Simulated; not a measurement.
# H_i (antibonding, by P) in BP (F-43m): charge-transition levels and formation energies

Aim: at which Fermi levels does H_i (antibonding, by P) in BP (F-43m) change its charge? The model is a cell of 54 host atoms with 1 H put in.

Main program and level: unnamed code; place-levels on r2SCAN runs: charge-transition levels and formation energies with image-charge correction and potential alignment at the atomic sites; PAW set soft_1.

## Step 1: Set-up

The cell holds 55 atoms: 27 B, 27 P and 1 H. Cell: a = 9.479 Å, b = 9.479 Å, c = 9.479 Å, α = 60.0°, β = 60.0°, γ = 60.0°. It derives from BP (space group F-43m). Nearest the centre at fractional (0.189, 0.523, 0.523): H55 at 0.00 Å, P10 at 1.41 Å, B17 at 1.98 Å, B33 at 1.98 Å, B29 at 1.98 Å, P46 at 2.17 Å, P4 at 2.17 Å, P8 at 2.17 Å.

Structure file:

```xyz
55
Lattice="0.0000 6.7025 6.7025 6.7025 0.0000 6.7025 6.7025 6.7025 0.0000" Properties=species:S:1:pos:R:3 pbc="T T T"
B     0.0000    0.0000    0.0000
P     3.3512    3.3512    3.3512
B     2.2342    2.2342    0.0000
P     5.5854    5.5854    3.3512
B     4.4683    4.4683    0.0000
P     7.8196    7.8196    3.3512
B     2.2342    0.0000    2.2342
P     5.5854    3.3512    5.5854
B     4.4683    2.2342    2.2342
P     7.8196    5.5854    5.5854
B     6.7025    4.4683    2.2342
P    10.0537    7.8196    5.5854
B     4.4683    0.0000    4.4683
P     7.8196    3.3512    7.8196
B     6.7025    2.2342    4.4683
P    10.0537    5.5854    7.8196
B     8.9367    4.4683    4.4683
P    12.2879    7.8196    7.8196
B     0.0000    2.2342    2.2342
P     3.3512    5.5854    5.5854
B     2.2342    4.4683    2.2342
P     5.5854    7.8196    5.5854
B     4.4683    6.7025    2.2342
P     7.8196   10.0537    5.5854
B     2.2342    2.2342    4.4683
P     5.5854    5.5854    7.8196
B     4.4683    4.4683    4.4683
P     7.8196    7.8196    7.8196
B     6.7025    6.7025    4.4683
P    10.0537   10.0537    7.8196
B     4.4683    2.2342    6.7025
P     7.8196    5.5854   10.0537
B     6.7025    4.4683    6.7025
P    10.0537    7.8196   10.0537
B     8.9367    6.7025    6.7025
P    12.2879   10.0537   10.0537
B     0.0000    4.4683    4.4683
P     3.3512    7.8196    7.8196
B     2.2342    6.7025    4.4683
P     5.5854   10.0537    7.8196
B     4.4683    8.9367    4.4683
P     7.8196   12.2879    7.8196
B     2.2342    4.4683    6.7025
P     5.5854    7.8196   10.0537
B     4.4683    6.7025    6.7025
P     7.8196   10.0537   10.0537
B     6.7025    8.9367    6.7025
P    10.0537   12.2879   10.0537
B     4.4683    4.4683    8.9367
P     7.8196    7.8196   12.2879
B     6.7025    6.7025    8.9367
P    10.0537   10.0537   12.2879
B     8.9367    8.9367    8.9367
P    12.2879   12.2879   12.2879
H     7.0056    4.7714    4.7714
```

Screening for the image-charge correction: ε∞ = 9.31, ε0 = 9.42, computed on the host (DFPT, PBEsol, on the r2SCAN cell), and a cell off the functional's own equilibrium shifts the ionic part.

The relaxed host is scaled by −1.5 % along all axes; the dielectric constants are those of the unstrained host.

The cell's shortest repeat is 9.5 Å.

## Step 2: What was run first

A transition level is the Fermi level at which two charge states cost the same, so each charge needs its own total energy, at its own relaxed structure.

Random displacements of about 0.05 Å break the site symmetry at the start, so that the relaxation can reach a distorted minimum if there is one. Forces are taken on a 2×2×2 shifted mesh. The cell holds 1 electron more than the neutral one, with a uniform background that keeps it neutral on the whole.

The sampling was tested on the host first: at the k-points planned (1x1x1 shifted 0.25 0.25 0.25) its energy lies 0.158 eV an atom from the dense-mesh value, so the final energies take a denser sampling.

One of the inputs; charge, spin and start change from state to state.

File qm1.relax/input.yaml:

```yaml
crystal:
  lattice:
    - [0.0, 2.23416263, 2.23416263]
    - [2.23416263, 0.0, 2.23416263]
    - [2.23416263, 2.23416263, 0.0]
  atoms:
    - { symbol: B, position: [0.0, 0.0, 0.0] }
    - { symbol: P, position: [0.75, 0.75, 0.75] }
  supercell: [3, 3, 3]
  defects:
    - { interstitial: { symbol: H, position: [0.189277, 0.522611, 0.522611] } }
total_charge: -1
basis:
  ecutwfc: 500
  xc_grid: 2
hamiltonian:
  xc: r2scan
  pseudopotentials: { kind: paw, paw: { folder: soft_1 } }
kpoints:
  mp_grid: { grid: [2, 2, 2], shift: [0.5, 0.5, 0.5] }
scf:
  occupations: { method: fixed }
  max_iter: 60
output:
  forces: true
  charged_corrections: { epsilon: 9.31, static_epsilon: 9.42 }
relax:
  f_tol: 0.02
  max_steps: 80
  random_displacement: { amplitude: 0.05, seed: 8179 }
checkpoint:
  write: "../qm1.relax.run"
  compress: false
  write_wavefunctions: true
  write_every: 100000
```

Run with:

```bash
dft run input.yaml --threads 4 --pin off --max-ram 7536MiB --backend cpu --events-out ev --progress --plain --runs-dir out
```

The run of this state that the levels use, under r2SCAN:

File qm1.point/input.yaml:

```yaml
crystal:
  checkpoint: "../qm1.relax.run"
  host: checkpoint
total_charge: -1
basis:
  ecutwfc: 500
  xc_grid: 2
hamiltonian:
  xc: r2scan
  pseudopotentials: { kind: paw, paw: { folder: soft_1 } }
kpoints:
  mp_grid: { grid: [2, 2, 2], shift: [0.5, 0.5, 0.5] }
scf:
  occupations: { method: fixed }
  max_iter: 60
output:
  forces: true
  eigenvalues: true
  charged_corrections:
    epsilon: 9.31
    static_epsilon: 9.42
    defect_position: [0.189277, 0.522611, 0.522611]
  eigenstates: { localisation: true }
  populations: true
  band_densities: [{ bands: [v1, v1] }, { bands: [c1, c1] }]
  write_density: true
  write_potential: true
  volumetric_format: npy
  elf: true
checkpoint:
  read: "../qm1.relax.run"
  write: "../qm1.point.run"
  compress: false
  write_wavefunctions: false
  write_every: 100000
```

Relaxations under r2SCAN at a 2×2×2 shifted mesh; times on 4 threads of AMD EPYC 9R45, shared host:

| charge | moment (μB) | occupations | outcome | steps | largest displacement against the far atoms (Å) | time |
| --- | --- | --- | --- | --- | --- | --- |
| −1 | 0 | fixed | converged | 6 | 0.53 | 41 s |
| 0 | 1 | fixed | converged | 8 | 0.51 | 2.4 min |
| +1 | 0 | fixed | converged | 12 | 0.88 | 77 s |

Single points under r2SCAN at a 2×2×2 shifted mesh; times on 4 threads of AMD EPYC 9R45, shared host:

| charge | moment (μB) | occupations | outcome | time |
| --- | --- | --- | --- | --- |
| −1 | 0 | fixed | converged | 11 s |
| 0 | 1 | fixed | converged | 19 s |
| +1 | 0 | fixed | converged | 7.6 s |

Distances (Å) from H55 to the nearest atoms after relaxation with r2SCAN:

| charge | moment (μB) | 1. | 2. | 3. | 4. | 5. | 6. |
| --- | --- | --- | --- | --- | --- | --- | --- |
| −1 | 0 | P 1.89 | P 1.89 | P 1.89 | P 1.90 | B 2.26 | B 2.26 |
| 0 | 1 | P 1.92 | P 1.94 | P 1.94 | P 1.94 | B 2.24 | B 2.24 |
| +1 | 0 | B 1.26 | P 1.51 | P 1.97 | B 2.40 | B 2.42 | B 2.69 |

## Step 3: place-levels, r2SCAN

A charged cell interacts with its images and the background, and its potential has another zero than the host's. place-levels removes the first by a point-charge model, screened by the static dielectric constant since the ions have relaxed around the charge, and the second by comparing potentials at atoms far from the defect.

The host is a run of the defect-free crystal in the same cutoffs, grids and k-points, so that basis and sampling errors cancel in part in the differences. The host is run in a cell of 2 atoms on a matching mesh. Its band edges are searched through the zone by a band path, so the gap is smaller than, or equal to, that on the mesh. Chemical potentials are energies per atom of H (H2 molecule), run with the same functional and cutoff.

File levels.point.yaml:

```yaml
host:
  run: host.point.run
states: [qm1.point.run, q0_M1.point.run, qp1.point.run]
geometry_from:
  qm1.point.run: qm1.relax.run
  q0_M1.point.run: q0_M1.relax.run
  qp1.point.run: qp1.relax.run
  host.point.run: host.relax.run
chemical_potentials:
  H:
    energy: -15.945394
    dataset: "<sha256 of the dataset>"
epsilon: 9.31
static_epsilon: 9.42
vertical:
  - { from: qm1.point.run, to: qm1.point_neutral.run }
  - { from: qp1.point.run, to: qp1.point_neutral.run }
```

Run with:

```bash
dft place-levels levels.point.yaml -- --threads 4 --pin off --max-ram 7536MiB
```

Numbers of over 12 decimals in the logs are rounded to 6 here.

What it wrote:

```text
[... repeated set-up lines and file paths are left out, and long positions are rounded to six places ...]
(+1/0) 0.734 eV above the valence edge, 0.607 eV under the conduction edge; not on the lower envelope
(0/-1) 0.625 eV above the valence edge, 0.715 eV under the conduction edge; not on the lower envelope
(+1/-1) 0.680 eV above the valence edge, 0.661 eV under the conduction edge: charges between them are lowest nowhere
formation energy of charge +1: +2.348 eV with the Fermi level at the valence edge
formation energy of charge 0: +3.082 eV with the Fermi level at the valence edge
formation energy of charge -1: +3.708 eV with the Fermi level at the valence edge
vertical -1 to 0: no energy, since no alignment is typed
  the change from vertical[0].from (qm1.point.run) to vertical[0].to (qm1.point_neutral.run): by its potential at epsilon 9.31 it stands at 0.206 0.541 0.540, with an rms radius of about 2.2 Å (1.3 1.3 1.3 Å across the planes of the cell's vectors); [...]
vertical +1 to 0: no energy, since no alignment is typed
  the change from vertical[1].from (qp1.point.run) to vertical[1].to (qp1.point_neutral.run): by its potential at epsilon 9.31 it stands at 0.266 0.600 0.629, with an rms radius of about 3.4 Å (1.6 1.6 2.6 Å across the planes of the cell's vectors); [...]
  edges by r2scan, gap 1.341 eV; the host is sampled to repeats of 18.96 Å
  the defect's cells are sampled to repeats of 18.96 Å, like sampling
  charge +1: -24773.3465 eV with its correction of +0.288 eV, at epsilon 9.42, aligned at sites: +0.0268 eV, mean over 15 atomic sites at or beyond 4.74 Å from the defect at [0.1893, 0.5226, 0.5226], with -0.004389 for the charge's moments and without [...]
  charge 0: +0.000 eV for its dipole among its images, +0.000 omitted
  charge -1: -24752.2636 eV with its correction of +0.212 eV, at epsilon 9.42, aligned at sites: +0.0493 eV, mean over 15 atomic sites at or beyond 4.74 Å from the defect at [0.1893, 0.5226, 0.5226], with +0.000000 for the charge's moments and without [...]
  of states[2] (qp1.point.run): it parts from the run at its places by a charge that spreads by about 2.6 Å along one vector (1.3 Å or more is wide), by its potential at epsilon 9.31, taken for that of held ions (one typed too small widens it), where the cell [...]
  of states[1] (q0_M1.point.run): stability_check_not_made
  of states[0] (qm1.point.run): its alignment with the host at atomic sites is doubtful: the mean over the far sites moves by +0.0527 eV from their farther parts to their nearer, more than 0.05 eV. [...]
  of vertical[0].to (qm1.point_neutral.run): stability_check_not_made
  of vertical[1].from (qp1.point.run): it parts from the run at its places by a charge that spreads by about 2.6 Å along one vector (1.3 Å or more is wide), by its potential at epsilon 9.31, taken for that of held ions (one typed too small widens it), where [...]
  of vertical[1].to (qp1.point_neutral.run): stability_check_not_made
```

Wall time 0.21 s (4 threads of AMD EPYC 9R45, shared host).

Levels between the charges placed, in eV above the valence top:

|  | gap (eV) | (+1/0) | (0/−1) |
| --- | --- | --- | --- |
| r2SCAN | 1.34 | 0.73 | 0.63 |

Corrections by state:

| charge | moment (μB) | image terms and alignment (eV) | band filling (eV) | ε used | over the lowest of its charge, as the program ranks them, band filling apart (eV) |
| --- | --- | --- | --- | --- | --- |
| +1 | 0.0 | 0.288 | - | 9.42 | 0.000 |
| 0 | 1.0 | 0.000 | - | - | 0.000 |
| −1 | 0.0 | 0.212 | - | 9.42 | 0.000 |

The charged structures listed were also run neutral, and place-levels reads from each pair, by the potential or the spins, how wide the charge is by which they differ; that can be the carrier of either run.

| charge | rms radius (Å) | spread where it is widest against the cell (Å) | wide from (Å) | reading |
| --- | --- | --- | --- | --- |
| +1 | 3.4 | 2.55 | 1.34 | wide |
| −1 | 2.2 | 1.25 | 1.34 | narrow |

The neutral runs of these pairs need not share the spin of the lowest neutral state, and very wide values only mean spread over the cell.

From the program's caveats on the states, each cut to its opening words:

- charge +1: it parts from the run at its places by a charge that spreads by about 2.6 Å along one vector (1.3 Å or more is wide), by its potential at epsilon 9.31, taken [...]
- charge 0 (1 μB): flagged: stability check not made
- charge −1: its alignment with the host at atomic sites is doubtful: the mean over the far sites moves by +0.0527 eV from their farther parts to their nearer, more than [...]

The host's formation energy from the elements is -0.471 eV per atom at this strain; it sets how far the chemical potentials can move.

Limit set by the element alone; other compounds of these elements are not counted. Chemical potentials from the elements' reference states: B 0.00 eV, P -0.94 eV, H 0.00 eV. Formation energy by charge state (B-rich; gap 1.34 eV):

| charge | at valence top (eV) | at conduction bottom (eV) | correction included (eV) |
| --- | --- | --- | --- |
| +1 | 2.35 | 3.69 | 0.29 |
| 0 | 3.08 | 3.08 | 0.00 |
| −1 | 3.71 | 2.37 | 0.21 |

Fermi level (eV), lowest formation energy (eV) and a bar from the least value:
```
     0.00       2.35 
     0.12       2.47 ######
     0.24       2.59 ############
     0.37       2.71 #################
     0.49       2.84 #######################
     0.61       2.96 #############################
     0.73       2.98 ##############################
     0.85       2.85 ########################
     0.98       2.73 ##################
     1.10       2.61 #############
     1.22       2.49 #######
     1.34       2.37 #
```

Limit set by the element alone; other compounds of these elements are not counted. Chemical potentials from the elements' reference states: P 0.00 eV, B -0.94 eV, H 0.00 eV. Formation energies (P-rich), with the Fermi level at the valence top and at the conduction bottom (gap 1.34 eV):

| charge | at valence top (eV) | at conduction bottom (eV) | correction included (eV) |
| --- | --- | --- | --- |
| +1 | 2.35 | 3.69 | 0.29 |
| 0 | 3.08 | 3.08 | 0.00 |
| −1 | 3.71 | 2.37 | 0.21 |

| Fermi level (eV) | lowest formation energy (eV) |
| --- | --- |
| 0.00 | 2.35 |
| 0.12 | 2.47 |
| 0.24 | 2.59 |
| 0.37 | 2.71 |
| 0.49 | 2.84 |
| 0.61 | 2.96 |
| 0.73 | 2.98 |
| 0.85 | 2.85 |
| 0.98 | 2.73 |
| 1.10 | 2.61 |
| 1.22 | 2.49 |
| 1.34 | 2.37 |

## Step 4: What came out

- gap of the host: 1.34 eV (r2SCAN)
- level (plus 1/0): 0.73 eV above the valence top, not a change between lowest states
- level (0/minus 1): 0.63 eV above the valence top, not a change between lowest states
- level (plus 1/minus 1): 0.68 eV above the valence top
- lowest of the charges placed, just above the valence top (0.02 eV): +1
- lowest of the charges placed, just below the conduction bottom (0.02 eV): −1
- lowest formation energy at mid-gap of the charges run, B-rich: 3.02 eV
- lowest formation energy at mid-gap of the charges run, P-rich: 3.02 eV

What this shows: Of the charges placed (−1, 0 and +1), the lowest changes at 0.68 eV (+1/−1) above the valence top, in a gap of 1.34 eV. (+1/−1) passes over charge 0, which lies 0.05 eV above the two there; a lower structure or spin state of it, if missed, would change that. Charges above +1 and below −1 were not placed, so these runs say nothing of levels that involve them. States placed: +1 at 0 μB; 0 at 1 μB; −1 at 0 μB. Other spin states or structures, where not listed, weren't placed. At charge +1 the atom put in ends up to 0.9 Å from its starting place, so the name tells the start alone and the levels can join different sites. H is taken at its element; compounds, which aren't counted here, bound the chemical potentials and would shift these formation energies. The program doubts the alignment of potentials for at least one state, a sign that the cell is small. Limits: r2SCAN makes the gap too small and tends to spread out bound carriers.

[Logs are printed without paths, hosts, clocks, repeated set-up lines and the standing remarks that a program may print on its own settings, such as how far it seeks lower states.]

[Hosts, paths, dates, database ids (printed as entryN), source tags and the programs' standing remarks are cut or masked in the printed files.]

[Where a table of states has a column of steps, it counts the stored structures, which are thinned; the runs took as many ionic steps or more.]

[A defect's name tells the site on which it was built; relaxed atoms can leave that site.]

[For some hosts the program warned that the k-mesh of the response run may be too coarse for force constants and the static dielectric constant; such warnings are not shown here.]
